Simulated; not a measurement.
# V_B-H2 (0) in a 64-atom cell of BP (F-43m)

How does the lattice of BP (F-43m) respond to V_B-H2 at charge 0, and which states lie at the filling edge? The model is a cell of 64 host atoms with 1 B taken out and 2 H put in.

Main program and level: unnamed code; plane-wave PAW DFT, LDA; relaxation and single points of a defect supercell.

### Step 1. The structure

The cell holds 65 atoms: 31 B, 32 P and 2 H. Its edges and angles: a = 8.982 Å, b = 8.982 Å, c = 8.982 Å, α = 90.0°, β = 90.0°, γ = 90.0°. It derives from BP (space group F-43m). Nearest the centre at fractional (0.500, 0.500, 0.500): H64 at 0.52 Å, H65 at 0.52 Å, P53 at 1.94 Å, P31 at 1.94 Å, P46 at 1.94 Å, P8 at 1.94 Å, B28 at 3.18 Å, B50 at 3.18 Å.

Known beforehand: the electronic dielectric constant, 9.31, and the static one, 9.42, computed on the host (DFPT, PBEsol, on the r2SCAN cell), and a cell off the functional's own equilibrium shifts the ionic part.

The cell's shortest repeat is 9.0 Å.

Spin is on, and the cell's moment is fixed at 1 μB.

### Step 2. Geometry, LDA

Each atom starts 0.05 Å or so off its site in a random direction: a symmetric start keeps its symmetry, and would miss off-centre moves and Jahn–Teller distortions. Forces are taken at the zone centre alone. The electron count is odd, so at least one spin is unpaired; this run locks the moment at 1 μB.

q0_M1.relax_smeared/input.yaml reads:

```yaml
crystal:
  lattice:
    - [8.98158614, 0.0, 0.0]
    - [0.0, 0.0, -8.98158614]
    - [0.0, 8.98158614, 0.0]
  atoms:
    - { symbol: B, position: [0.0, 0.0, 0.0] }
    - { symbol: B, position: [0.0, 0.25, 0.25] }
    - { symbol: B, position: [0.25, 0.0, 0.25] }
    - { symbol: B, position: [0.25, 0.25, 0.0] }
    - { symbol: P, position: [0.125, 0.125, 0.375] }
    - { symbol: P, position: [0.125, 0.375, 0.125] }
    - { symbol: P, position: [0.375, 0.125, 0.125] }
    - { symbol: P, position: [0.375, 0.375, 0.375] }
    - { symbol: B, position: [0.0, 0.0, 0.5] }
    - { symbol: B, position: [0.0, 0.25, 0.75] }
    - { symbol: B, position: [0.25, 0.0, 0.75] }
    - { symbol: B, position: [0.25, 0.25, 0.5] }
    - { symbol: P, position: [0.125, 0.125, 0.875] }
    - { symbol: P, position: [0.125, 0.375, 0.625] }
    - { symbol: P, position: [0.375, 0.125, 0.625] }
    - { symbol: P, position: [0.375, 0.375, 0.875] }
    - { symbol: B, position: [0.0, 0.5, 0.0] }
    - { symbol: B, position: [0.0, 0.75, 0.25] }
    - { symbol: B, position: [0.25, 0.5, 0.25] }
    - { symbol: B, position: [0.25, 0.75, 0.0] }
    - { symbol: P, position: [0.125, 0.625, 0.375] }
    - { symbol: P, position: [0.125, 0.875, 0.125] }
    - { symbol: P, position: [0.375, 0.625, 0.125] }
    - { symbol: P, position: [0.375, 0.875, 0.375] }
    - { symbol: B, position: [0.0, 0.5, 0.5] }
    - { symbol: B, position: [0.0, 0.75, 0.75] }
    - { symbol: B, position: [0.25, 0.5, 0.75] }
    - { symbol: B, position: [0.25, 0.75, 0.5] }
    - { symbol: P, position: [0.125, 0.625, 0.875] }
    - { symbol: P, position: [0.125, 0.875, 0.625] }
    - { symbol: P, position: [0.375, 0.625, 0.625] }
    - { symbol: P, position: [0.375, 0.875, 0.875] }
    - { symbol: B, position: [0.5, 0.0, 0.0] }
    - { symbol: B, position: [0.5, 0.25, 0.25] }
    - { symbol: B, position: [0.75, 0.0, 0.25] }
    - { symbol: B, position: [0.75, 0.25, 0.0] }
    - { symbol: P, position: [0.625, 0.125, 0.375] }
    - { symbol: P, position: [0.625, 0.375, 0.125] }
    - { symbol: P, position: [0.875, 0.125, 0.125] }
    - { symbol: P, position: [0.875, 0.375, 0.375] }
    - { symbol: B, position: [0.5, 0.0, 0.5] }
    - { symbol: B, position: [0.5, 0.25, 0.75] }
    - { symbol: B, position: [0.75, 0.0, 0.75] }
    - { symbol: B, position: [0.75, 0.25, 0.5] }
    - { symbol: P, position: [0.625, 0.125, 0.875] }
    - { symbol: P, position: [0.625, 0.375, 0.625] }
    - { symbol: P, position: [0.875, 0.125, 0.625] }
    - { symbol: P, position: [0.875, 0.375, 0.875] }
    - { symbol: B, position: [0.5, 0.5, 0.0] }
    - { symbol: B, position: [0.5, 0.75, 0.25] }
    - { symbol: B, position: [0.75, 0.5, 0.25] }
    - { symbol: B, position: [0.75, 0.75, 0.0] }
    - { symbol: P, position: [0.625, 0.625, 0.375] }
    - { symbol: P, position: [0.625, 0.875, 0.125] }
    - { symbol: P, position: [0.875, 0.625, 0.125] }
    - { symbol: P, position: [0.875, 0.875, 0.375] }
    - { symbol: B, position: [0.5, 0.75, 0.75] }
    - { symbol: B, position: [0.75, 0.5, 0.75] }
    - { symbol: B, position: [0.75, 0.75, 0.5] }
    - { symbol: P, position: [0.625, 0.625, 0.875] }
    - { symbol: P, position: [0.625, 0.875, 0.625] }
    - { symbol: P, position: [0.875, 0.625, 0.625] }
    - { symbol: P, position: [0.875, 0.875, 0.875] }
    - { symbol: H, position: [0.466325, 0.466325, 0.466325] }
    - { symbol: H, position: [0.466325, 0.533675, 0.533675] }
  host:
    repeats: [2, 2, 2]
    atoms:
      - { symbol: B, position: [0.0, 0.0, 0.0] }
      - { symbol: B, position: [0.0, 0.5, 0.5] }
      # ... 6 more atoms of the perfect host
basis:
  ecutwfc: 420
  xc_grid: 2
hamiltonian:
  xc: lda
kpoints:
  mp_grid: { grid: [1, 1, 1] }
magnetization:
  spin_polarized: true
  initial_magnetization: 1
  spin_locking: { lock_magnetization: hard }
scf:
  occupations: { method: fermi_dirac, width: 0.01 }
  max_iter: 80
output:
  forces: true
  charged_corrections:
    epsilon: 9.31
    static_epsilon: 9.42
    defect_position: [0.5, 0.5, 0.5]
relax:
  f_tol: 0.01
  max_steps: 80
  random_displacement: { amplitude: 0.05, seed: 9891 }
checkpoint:
  write: "../q0_M1.relax_smeared.run"
  compress: false
  write_wavefunctions: true
  write_every: 100000
```

Started as:

```
$ dft run input.yaml --threads 4 --pin off --max-ram 9420MiB --backend cpu --events-out ev --progress --plain --runs-dir out
```

Numbers of over 12 decimals in the logs are rounded to 6 here.

The log of the run:

```text
[... repeated set-up lines and file paths are left out, and long positions are rounded to six places ...]
Engine: dft, aarch64-unknown-linux-gnu
Pseudopotentials: kind: paw
Pseudopotential: B, paw, valence charge 3, recommended cutoff 420 eV (normal), B.paw
Pseudopotential: P, paw, valence charge 5, recommended cutoff 420 eV (normal), P.paw
Pseudopotential: H, paw, valence charge 1, recommended cutoff 420 eV (normal), H.paw
Functional definition: SPW92
  exchange = slater_x
  correlation = pw_c
Crystal: 65 atoms, lattice volume = 724.535 Å³
Basis set: ecut = 420 eV, 14147 PW (Γ), exchange–correlation on 128×128×128 points (8 copies of the dense FFT grid, shifted against one another)
Bands: 193, of which v1, the nominal top of the filled ones, is band 128 counted from 1 (127 counted from 0)
Symmetry: 1 space group operations
k-points: 1
Non-local potential: B, projectors of the file, l = 0: 2, l = 1: 2, l = 2: 1
Non-local potential: P, projectors of the file, l = 0: 2, l = 1: 2, l = 2: 2
Non-local potential: H, projectors of the file, l = 0: 2, l = 1: 1
PAW form: soft (Blöchl's): semilocal exchange-correlation on the pseudo side does not see the compensation charge
PAW frozen core: B, regenerated for the run's functional, and the local potential with it (the file was generated under x = pbe(κ = 0.804, μ = 0.219515), c = pbe(β = 0.066725))
PAW frozen core: P, regenerated for the run's functional, and the local potential with it (the file was generated under x = pbe(κ = 0.804, μ = 0.219515), c = pbe(β = 0.066725))
PAW one-centre angular grid: B, 110 points (default); XC on 64 Gauss nodes
PAW one-centre angular grid: P, 110 points (default); XC on 64 Gauss nodes
PAW one-centre angular grid: H, 110 points (default); XC on 64 Gauss nodes
Initial density: superposition of atomic densities (chi_scale 0.1, normalization cell)
Starting moments: Σ|m| = 1 μB on 65 of 65 sites
Initial wavefunctions: pseudopotential atomic-orbital guess
Functional: x = slater, c = lda
SCF iter   1: F=—  HF=-27948.354615 eV  |F-HF|=—  |Δ(HF+E_count)|=         —  Δρ=4.90e-2 (↑4.90e-2 ↓4.90e-2)  dr2=7.58e1  dr2_m=4.93e-2  M=1.000 μB ∫|m|=1.008 μB  β_m=0.30  ethr=3.10e-3  ⟨swp⟩=6.0  Hψ=1780  notcnv=0  defer=96
preconditioner: auto → Resta (q_TF=auto, 2.292 Å⁻¹)  ε∞=4.9  [insulator: Δε(μ)=0.427 eV  Ē_g=11.148 eV  σ=0.010 eV  W_gap=1.00  n_scr=146 (ndim 8)  ℏωp=22.0 eV  f_vac=0.000  D(μ)=0.00/eV (n_scr^D=0)  ε∞_Penn≈4.9]
spin=Collinear: Resta preconditioning applied to the charge; magnetization (m = ρ↑ − ρ↓) channel mixes plain (no charge-response kernel on spin).
SCF iter   2: F=—  HF=-27932.338470 eV  |F-HF|=—  |Δ(HF+E_count)|=    1.60e1  Δρ=3.23e-2 (↑3.23e-2 ↓3.21e-2)  dr2=3.13e1  dr2_m=1.93e-2  M=1.000 μB ∫|m|=1.015 μB  β_m=0.56  ethr=3.10e-3  ⟨swp⟩=2.0  Hψ=710  notcnv=0  defer=116
SCF iter   3: F=—  HF=-27920.837448 eV  |F-HF|=—  |Δ(HF+E_count)|=    1.15e1  Δρ=5.72e-3 (↑5.72e-3 ↓5.62e-3)  dr2=9.82e-1  dr2_m=3.33e-4  M=1.000 μB ∫|m|=1.053 μB  β_m=0.70  ethr=3.10e-3  ⟨swp⟩=3.0  Hψ=548  notcnv=0  defer=116
SCF iter   4: F=—  HF=-27920.523763 eV  |F-HF|=—  |Δ(HF+E_count)|=   3.14e-1  Δρ=1.01e-3 (↑9.99e-4 ↓1.01e-3)  dr2=2.37e-2  dr2_m=3.67e-5  M=1.000 μB ∫|m|=1.068 μB  β_m=0.85  ethr=3.85e-4  ⟨swp⟩=3.0  Hψ=712  notcnv=0  defer=118
SCF iter   5: F=—  HF=-27920.525704 eV  |F-HF|=—  |Δ(HF+E_count)|=   1.94e-3  Δρ=2.14e-4 (↑2.06e-4 ↓2.14e-4)  dr2=1.94e-3  dr2_m=6.41e-6  M=1.000 μB ∫|m|=1.070 μB  β_m=0.86  ethr=9.29e-6  ⟨swp⟩=3.0  Hψ=374  notcnv=0  defer=118
SCF iter   6: F=—  HF=-27920.526445 eV  |F-HF|=—  |Δ(HF+E_count)|=   7.40e-4  Δρ=6.27e-5 (↑5.40e-5 ↓6.27e-5)  dr2=1.58e-4  dr2_m=1.14e-6  M=1.000 μB ∫|m|=1.070 μB  β_m=0.85  ethr=7.63e-7  ⟨swp⟩=2.0  Hψ=461  notcnv=0  defer=118
SCF iter   7: F=—  HF=-27920.526432 eV  |F-HF|=—  |Δ(HF+E_count)|=   1.23e-5  Δρ=1.39e-5 (↑1.32e-5 ↓1.39e-5)  dr2=5.02e-6  dr2_m=3.39e-8  M=1.000 μB ∫|m|=1.070 μB  β_m=0.86  ethr=6.19e-8  ⟨swp⟩=2.0  Hψ=479  notcnv=0  defer=118
SCF iter   8: F=—  HF=-27920.526432 eV  |F-HF|=—  |Δ(HF+E_count)|=   2.91e-7  Δρ=3.87e-6 (↑2.75e-6 ↓3.87e-6)  dr2=5.53e-7  dr2_m=9.65e-9  M=1.000 μB ∫|m|=1.070 μB  β_m=0.80  ethr=9.80e-10  ⟨swp⟩=4.0  Hψ=980  notcnv=0
SCF iter   9: F=-27920.526432 eV  HF=-27920.526432 eV  |F-HF|=1.41e-8  |Δ(HF+E_count)|=   6.42e-8  Δρ=9.03e-7 (↑7.20e-7 ↓9.03e-7)  dr2=3.03e-8  dr2_m=4.02e-10  M=1.000 μB ∫|m|=1.070 μB  ethr=2.17e-10  ⟨swp⟩=3.0  Hψ=670  notcnv=0
SCF 1 converged in 9 iterations: F = -27920.526432 eV  dr2 = 3.03e-8
  greatest PAW one-centre occupation: 0.781 electrons in one spin orbital (limit 2), on the P atom at site 45 (counted from 0), in its partial waves of l = 0
relax step   1: F+E_penalty+E_count = -27920.52643207 eV  Δ(F+E_penalty+E_count) = +0.000e0 eV  max|allowed force component| = 4.039e0 eV/Å  Δτ_max = 0.0000 Å  (9 SCF iters, dr2 threshold 2.50e-6 eV, accepted)
[... the SCF cycles and remarks between the steps are left out from here to the last step ...]
relax step   2: F+E_penalty+E_count = -27923.15678863 eV  Δ(F+E_penalty+E_count) = -2.630e0 eV  max|allowed force component| = 1.652e0 eV/Å  Δτ_max = 0.1937 Å  (6 SCF iters, dr2 threshold 1.00e-4 eV, accepted)
relax step   3: F+E_penalty+E_count = -27923.51864437 eV  Δ(F+E_penalty+E_count) = -3.619e-1 eV  max|allowed force component| = 2.596e0 eV/Å  Δτ_max = 0.2000 Å  (5 SCF iters, dr2 threshold 1.00e-4 eV, accepted)
relax step   4: F+E_penalty+E_count = -27923.92541070 eV  Δ(F+E_penalty+E_count) = -4.068e-1 eV  max|allowed force component| = 5.103e-1 eV/Å  Δτ_max = 0.1738 Å  (5 SCF iters, dr2 threshold 1.00e-4 eV, accepted)
relax step   5: F+E_penalty+E_count = -27923.95422128 eV  Δ(F+E_penalty+E_count) = -2.881e-2 eV  max|allowed force component| = 3.130e-1 eV/Å  Δτ_max = 0.2000 Å  (6 SCF iters, dr2 threshold 1.63e-5 eV, accepted)
relax step   6: F+E_penalty+E_count = -27923.96144443 eV  Δ(F+E_penalty+E_count) = -7.223e-3 eV  max|allowed force component| = 1.341e-1 eV/Å  Δτ_max = 0.1347 Å  (5 SCF iters, dr2 threshold 6.12e-6 eV, accepted)
relax step   7: F+E_penalty+E_count = -27923.96002660 eV  Δ(F+E_penalty+E_count) = +1.418e-3 eV  max|allowed force component| = 1.376e-1 eV/Å  Δτ_max = 0.0849 Å  (5 SCF iters, dr2 threshold 3.30e-6 eV, rejected (line search))
relax step   8: F+E_penalty+E_count = -27923.96909304 eV  Δ(F+E_penalty+E_count) = -7.649e-3 eV  max|allowed force component| = 2.262e-2 eV/Å  Δτ_max = 0.0410 Å  (6 SCF iters, accepted)
relax step   9: F+E_penalty+E_count = -27923.96949359 eV  Δ(F+E_penalty+E_count) = -4.005e-4 eV  max|allowed force component| = 1.347e-2 eV/Å  Δτ_max = 0.0188 Å  (5 SCF iters, accepted)
relax step  10: F+E_penalty+E_count = -27923.96951495 eV  Δ(F+E_penalty+E_count) = -2.136e-5 eV  max|allowed force component| = 1.905e-2 eV/Å  Δτ_max = 0.0232 Å  (5 SCF iters, accepted)
relax step  11: F+E_penalty+E_count = -27923.96965955 eV  Δ(F+E_penalty+E_count) = -1.446e-4 eV  max|allowed force component| = 9.543e-3 eV/Å  Δτ_max = 0.0022 Å  (4 SCF iters, dr2 threshold 1.29e-7 eV, accepted)
iter 1 solved again at ethr=1.05e-11 eV; its pass at ethr=3.10e-3 eV (dr2=2.67e-8 eV) is discarded
SCF iter   1: F=—  HF=-27923.969660 eV  |F-HF|=—  |Δ(HF+E_count)|=         —  Δρ=1.08e-6 (↑1.08e-6 ↓1.06e-6)  dr2=2.67e-8  dr2_m=3.01e-10  M=1.000 μB ∫|m|=1.068 μB  β_m=0.30  ethr=1.05e-11  ⟨swp⟩=1.0  Hψ=1072  notcnv=0  defer=118
SCF iter   2: F=-27923.969660 eV  HF=-27923.969660 eV  |F-HF|=3.10e-9  |Δ(HF+E_count)|=   1.49e-9  Δρ=8.11e-7 (↑8.11e-7 ↓7.97e-7)  dr2=1.45e-8  dr2_m=1.83e-10  M=1.000 μB ∫|m|=1.068 μB  ethr=1.05e-11  ⟨swp⟩=2.0  Hψ=541  notcnv=0
SCF 12 converged in 2 iterations: F = -27923.969660 eV  dr2 = 1.45e-8
relax step  12: F+E_penalty+E_count = -27923.96965955 eV  Δ(F+E_penalty+E_count) = -2.616e-9 eV  max|allowed force component| = 9.542e-3 eV/Å  Δτ_max = 0.0000 Å  (2 SCF iters, accepted)
NSCF: frozen V_eff on 1 k-points
the band table was solved once a step of the walk had ended and its energy, with any forces and stress, was formed, with the checks that follow a solve (2040 applications of the Hamiltonian). They found nothing against the state; [...]
SCF converged after 2 iterations
Magnetization: 1.0000 μB (128.0000 up, 127.0000 down)
Absolute magnetization: 1.0714 μB (∫|ρ↑−ρ↓|, with the PAW one-centre terms)
Spin contamination: 0.0014 ħ² per cell (⟨S²⟩ above its minimum at these occupations)
Per-site moments (μB) at R_I (Å): [(0.00465935, 0.801503), (0.00252101, 0.800318), (0.0036542, 0.800350), [... 62 left out ...]
Free energy (F): -27923.969660 eV
Harris-Foulkes:  -27923.969660 eV  (|F-HF|=3.10e-9)
Internal energy: -27923.969660 eV  (E = F + TS)
E sigma→0 (E₀):  -27923.969660 eV
Fermi energy:    10.083769 (↑ 10.273742, ↓ 9.942336) eV
--- Per-component energies (eV) ---
  E_band       = 731.415117
  E_kinetic    = 3967.139692
  E_local      = -2252.192821  (includes V_loc(G=0)·N_el)
  E_nonlocal   = 1497.402713
  E_hartree    = 559.024931
  E_xc         = -3028.841598
  E_vxc        = -3230.882214  (∫ρ·V_xc dr)
  E_paw        = -19538.396896  (= ΣΔE_a)
  E_vpaw       = -368.099831  (= ΣTr[D̂ρ^β])
  E_aug_tail   = -0.002410  (compensation charges beyond the density's cutoff)
  E_ewald      = -9133.279380
  E_core_change = 5.176111  (= ΣΔE_core)
  E_smearing   = -0.000000  (= −TS)
  E_closure    = 0.000000  (closes the sum)
  Σ components = -27923.969660   (vs F -27923.969660, Δ=0.00e0)
--- Forces (eV/Å), atoms counted from 1 ---
  atom   1  B      0.00114334    -0.00005258    -0.00034854
  atom   2  B     -0.00000143    -0.00039625     0.00051254
  [... 5 atoms left out ...]
  atom   8  P      0.00954188     0.00523899    -0.00135427
  [... 10 atoms left out ...]
  atom  19  B     -0.00278209    -0.00061288    -0.00003091
  [... 7 atoms left out ...]
  atom  27  B     -0.00088097     0.00031370    -0.00072909
  [... 3 atoms left out ...]
  atom  31  P      0.00760530    -0.00473869     0.00163135
  [... 10 atoms left out ...]
  atom  42  B      0.00397899     0.00189654     0.00226806
  [... 1 atom left out ...]
  atom  44  B     -0.00159815    -0.00075620    -0.00020302
  [... 1 atom left out ...]
  atom  46  P     -0.00257336    -0.00058938    -0.00040510
  [... 6 atoms left out ...]
  atom  53  P     -0.00336810    -0.00099435     0.00212343
  [... 10 atoms left out ...]
  atom  64  H     -0.00282171    -0.00292654     0.00094497
  atom  65  H     -0.00291639     0.00272024    -0.00076494
  max |Σ_I F_I| component: 1.57e-5 eV/Å
--- Band table (eV) ---
  k-point 0 ↑: bands = ["-6.2822", "-4.8605", "-4.8058", "-4.7951", [... 185 left out ...] "16.0564", "16.0723", "16.1320", "16.1350"]
  k-point 0 ↓: bands = ["-6.2675", "-4.8523", "-4.7932", "-4.7815", [... 185 left out ...] "16.0742", "16.0909", "16.1461", "16.1526"]
--- Relaxed structure (12 steps of the walk, 11 accepted, 0 SCFs on fresh bases) ---
  F+E_penalty+E_count = -27923.96965955 eV   max|allowed force component| = 9.542e-3 eV/Å
  atoms:
    - { symbol: B, position: [-0.000164, 0.000374, 0.000104] }
    - { symbol: B, position: [-0.000822, 0.250122, 0.249742] }
    [... 5 atoms left out ...]
    - { symbol: P, position: [0.365462, 0.360805, 0.365730] }
    [... 10 atoms left out ...]
    - { symbol: B, position: [0.249819, 0.501444, 0.250565] }
    [... 7 atoms left out ...]
    - { symbol: B, position: [0.249815, 0.499305, 0.749638] }
    [... 3 atoms left out ...]
    - { symbol: P, position: [0.365480, 0.639950, 0.634473] }
    [... 10 atoms left out ...]
    - { symbol: B, position: [0.499643, 0.250857, 0.749199] }
    [... 1 atom left out ...]
    - { symbol: B, position: [0.750795, 0.249492, 0.500590] }
    [... 1 atom left out ...]
    - { symbol: P, position: [0.634065, 0.370714, 0.631084] }
    [... 6 atoms left out ...]
    - { symbol: P, position: [0.634064, 0.630039, 0.369129] }
    [... 10 atoms left out ...]
    - { symbol: H, position: [0.470678, 0.425453, 0.462195] }
    - { symbol: H, position: [0.470708, 0.575319, 0.538005] }
```

Run time: 57 s. Hardware: 4 threads of Arm Neoverse V1, shared host; peak memory 1.1 GiB.

The steps of the relaxation:

| step | energy less that of the first step (eV) | largest force component (eV/Å) |
| --- | --- | --- |
| 1 | 0.0000 | 4.0393 |
| 2 | -2.6304 | 1.6519 |
| 3 | -2.9922 | 2.5960 |
| 4 | -3.3990 | 0.5103 |
| 5 | -3.4278 | 0.3130 |
| 6 | -3.4350 | 0.1341 |
| 7 | -3.4336 | 0.1376 |
| 8 | -3.4427 | 0.0226 |
| 9 | -3.4431 | 0.0135 |
| 10 | -3.4431 | 0.0191 |
| 11 | -3.4432 | 0.0095 |
| 12 | -3.4432 | 0.0095 |

Relaxation step 7 was tried and not accepted.

The atoms that moved most (Å, from the sites as typed, ahead of the random displacement, the mean shift of all atoms taken out):

| atom | dx | dy | dz | length |
| --- | --- | --- | --- | --- |
| H65 | 0.039 | 0.038 | -0.371 | 0.375 |
| H64 | 0.039 | -0.038 | 0.370 | 0.374 |
| P8 | -0.086 | -0.084 | 0.131 | 0.178 |
| P31 | -0.086 | 0.084 | -0.131 | 0.178 |
| P46 | 0.081 | 0.054 | 0.042 | 0.106 |
| P53 | 0.081 | -0.054 | -0.042 | 0.106 |
| B28 | -0.043 | 0.005 | -0.044 | 0.062 |
| B12 | -0.043 | -0.005 | 0.044 | 0.062 |

The largest force component ends at 0.0095 eV/Å, within the tolerance of 0.01 eV/Å. The energy fell by 3.44 eV, counted from the randomly displaced start.

The atoms nearest to the centre after the run:

| atom | distance (Å) |
| --- | --- |
| H64 | 0.796 |
| H65 | 0.802 |
| P46 | 2.046 |
| P53 | 2.048 |
| P8 | 2.116 |
| P31 | 2.121 |
| B42 | 3.165 |
| B50 | 3.168 |
| B19 | 3.173 |
| B27 | 3.174 |
| B44 | 3.184 |
| B59 | 3.188 |
| B51 | 3.201 |
| B58 | 3.202 |

Neighbours of the added atoms: H64: P8 1.41, H65 1.51, P46 2.17 Å; H65: P31 1.41, H64 1.51, P53 2.17 Å.

(Part 1 of 3 ends here.)

[Logs are printed without paths, hosts, clocks, repeated set-up lines and the standing remarks that a program may print on its own settings, such as how far it seeks lower states.]

[Hosts, paths, dates, database ids (printed as entryN), source tags and the programs' standing remarks are cut or masked in the printed files.]

[A defect's name tells the site on which it was built; relaxed atoms can leave that site.]

[For some hosts the program warned that the k-mesh of the response run may be too coarse for force constants and the static dielectric constant; such warnings are not shown here.]
